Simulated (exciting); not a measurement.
Bi2O3, space group P1, O K edge of atom 3, with nearest neighbours 1 Bi at 2.28 Å, 1 Bi at 2.35 Å and 1 Bi at 2.41 Å (site symmetry 1); the tensor is averaged over the atoms equivalent by symmetry. Method: exciting, all-electron LAPW+lo, LDA, exchange and screened direct term (singlet BSE), 5×4×2 shifted k points, 32 conduction bands, |G+q| up to 3 bohr⁻¹, full RPA screening with nempty = 61, Lorentzian half width 0.45 eV.

```xyz
5
Lattice="3.7414 0.0000 0.0000 -1.7713 3.5734 0.0000 -0.0254 -2.2349 6.9356" Properties=species:S:1:pos:R:3 pbc="T T T"
Bi    1.9636   -0.8521    3.5205
Bi    1.9940    1.1754    6.8433
O     0.1918    2.7740    1.1140
O     2.0447    1.4647    3.6646
O     1.9985   -0.7905    5.8446
```

Energy from the Kohn–Sham onset, core level to the lowest empty state found on the meshes used; scaled to the maximum of the polarisation mean:

```tsv
E (eV)	curve 1	curve 2	curve 3
-4.0	0.02	0.02	0.03
-3.5	0.03	0.02	0.04
-3.0	0.03	0.03	0.05
-2.5	0.04	0.03	0.07
-2.0	0.05	0.04	0.09
-1.5	0.07	0.06	0.14
-1.0	0.10	0.11	0.23
-0.5	0.16	0.21	0.49
0.0	0.30	0.39	1.29
0.5	0.64	0.63	1.40
1.0	1.00	0.82	1.06
1.5	1.05	0.79	1.16
2.0	1.10	0.68	1.20
2.5	1.25	0.55	1.04
3.0	1.37	0.46	0.88
3.5	1.12	0.45	0.67
4.0	0.68	0.37	0.42
4.5	0.38	0.27	0.29
5.0	0.21	0.19	0.19
5.5	0.15	0.24	0.14
6.0	0.16	0.35	0.15
6.5	0.15	0.30	0.14
7.0	0.17	0.31	0.16
7.5	0.16	0.26	0.14
8.0	0.12	0.20	0.11
8.5	0.12	0.23	0.12
9.0	0.15	0.27	0.14
9.5	0.21	0.34	0.13
10.0	0.24	0.35	0.15
10.5	0.22	0.35	0.18
11.0	0.18	0.43	0.14
11.5	0.16	0.34	0.13
12.0	0.15	0.33	0.16
12.5	0.16	0.35	0.20
13.0	0.17	0.36	0.24
13.5	0.16	0.32	0.24
14.0	0.15	0.26	0.28
14.5	0.15	0.25	0.29
15.0	0.16	0.32	0.29
15.5	0.17	0.31	0.30
16.0	0.20	0.26	0.28
16.5	0.24	0.25	0.29
17.0	0.25	0.22	0.28
17.5	0.26	0.18	0.22
18.0	0.25	0.18	0.19
18.5	0.24	0.16	0.17
19.0	0.30	0.13	0.19
```

**Question.** The curves are the diagonal elements of Im ε for ε ∥ x, ∥ y and ∥ z. Which is which?

Curve 1: ε ∥ z, maxima 1.2 eV (1.09), 3.1 eV (1.39) and 17.4 eV (0.26); 1 lower ones aren't listed. Curve 2: ε ∥ y, maxima 1.1 eV (0.83), 9.7 eV (0.36) and 11.0 eV (0.43); 4 lower ones aren't listed. Curve 3: ε ∥ x, maxima 0.2 eV (1.63), 1.8 eV (1.23) and 15.5 eV (0.30). A K edge probes the empty p states along ε, which follow the bonds' lengths and directions.

What the underlying runs cost (exciting, LDA, LAPW, Bi2O3, 5 atoms), all on 4 MPI ranks of Arm Neoverse N1, shared host:

| run | k-mesh | empty bands | wall time |
| --- | --- | --- | --- |
| SCF | 5×5×2 | – | 5.7 min |
| core-level BSE, from stored matrix elements | 5×4×2 | 32 | 15 min |

Each time is that of one step. Some steps read the files of earlier runs, which need not all be listed here.

[Banner, clock and machine lines of the logs are left out without a mark of their own.]

[Logs are printed without paths, hosts, clocks, repeated set-up lines and the standing remarks that a program may print on its own settings, such as how far it seeks lower states.]

[Hosts, paths, dates, database ids (printed as entryN), source tags and the programs' standing remarks are cut or masked in the printed files.]
